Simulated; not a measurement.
In doubt: masses and optical values from hybrid runs of this build are listed as unsure (in some of the runs), which bears on the screening that GW takes from such a start.

System: Bi2Te2Pb2S3 (P-3m1).

```yaml
crystal:
  lattice:
    - [4.25788, 0.00000, 0.00000]
    - [-2.12894, 3.68743, 0.00000]
    - [0.00000, 0.00000, 16.94310]
  atoms:
    - { symbol: Bi, position: [0.00000, 0.00000, 0.19477] }
    - { symbol: Bi, position: [0.00000, 0.00000, 0.80523] }
    - { symbol: Te, position: [0.33333, 0.66667, 0.91060] }
    - { symbol: Te, position: [0.66667, 0.33333, 0.08940] }
    - { symbol: Pb, position: [0.33333, 0.66667, 0.60123] }
    - { symbol: Pb, position: [0.66667, 0.33333, 0.39877] }
    - { symbol: S, position: [0.33333, 0.66667, 0.29817] }
    - { symbol: S, position: [0.66667, 0.33333, 0.70183] }
    - { symbol: S, position: [0.00000, 0.00000, 0.50000] }
```

The cell and positions come from the Crystallography Open Database and are kept as given unless a step says otherwise. Spin-orbit coupling is left out unless a run names it. PAW set soft_2, made with PBE.

Gaps computed with an electronic-structure code without a self-energy: HSE06 0.79 eV, r2SCAN 0.63 eV and PBE0 1.33 eV.

Q: What gap should G0W0 on HSE06 give (6×6×2 mesh, 369 empty bands, screening to 72 eV, default PAW files)?

About 0.74 eV: on its mesh the run moves the gap from 0.79 eV by −0.05 eV. Among the scalar-relativistic levels given, HSE06 is nearest (+0.05 eV). Bands and cutoff are finite, so the gap is not at the basis limit. The miss can reach some tenths of an eV and take either sign; the mesh is an error of its own. Where an edge is built on 6p states of lead, bismuth or thallium, scalar-relativistic gaps usually stand too wide, by a few tenths to over one eV. The many-body steps are scalar-relativistic: spin-orbit coupling is not in them.

Wall times in the study that this comes from, which may hold more runs than are used here (Bi2Te2Pb2S3, 9 atoms, k-mesh 6×6×2), all on 1 × NVIDIA H100 80GB HBM3 (shared by up to 3 runs) with 3 threads of AMD EPYC 7R13 (Zen 3), shared host:

| run | level | cutoff | empty bands | screening cutoff | frequencies | wall time |
| --- | --- | --- | --- | --- | --- | --- |
| SCF and bands | HSE06 | 420 eV | – | – | – | 63 s |
| SCF and bands | r2SCAN | 500 eV | – | – | – | 7.3 s |
| G0W0 | HSE06 | 420 eV | 369 | 72 eV | contour deformation | 72 s |
| SCF and bands | PBE0 | 420 eV | – | – | – | 61 s |

[Paths, hosts, dates, memory and timing lines, banners, echoed tables and standing remarks are left out of the program output.]

[Logs are printed without paths, hosts, clocks, repeated set-up lines and the standing remarks that a program may print on its own settings, such as how far it seeks lower states.]

[Runs of the session that timed out or met a known fault of the program may be left out.]

[Cells called generated may have been cut or substituted from an entry of the Crystallography Open Database or the Materials Project.]

[Hosts, paths, dates, database ids (printed as entryN), source tags and the programs' standing remarks are cut or masked in the printed files.]
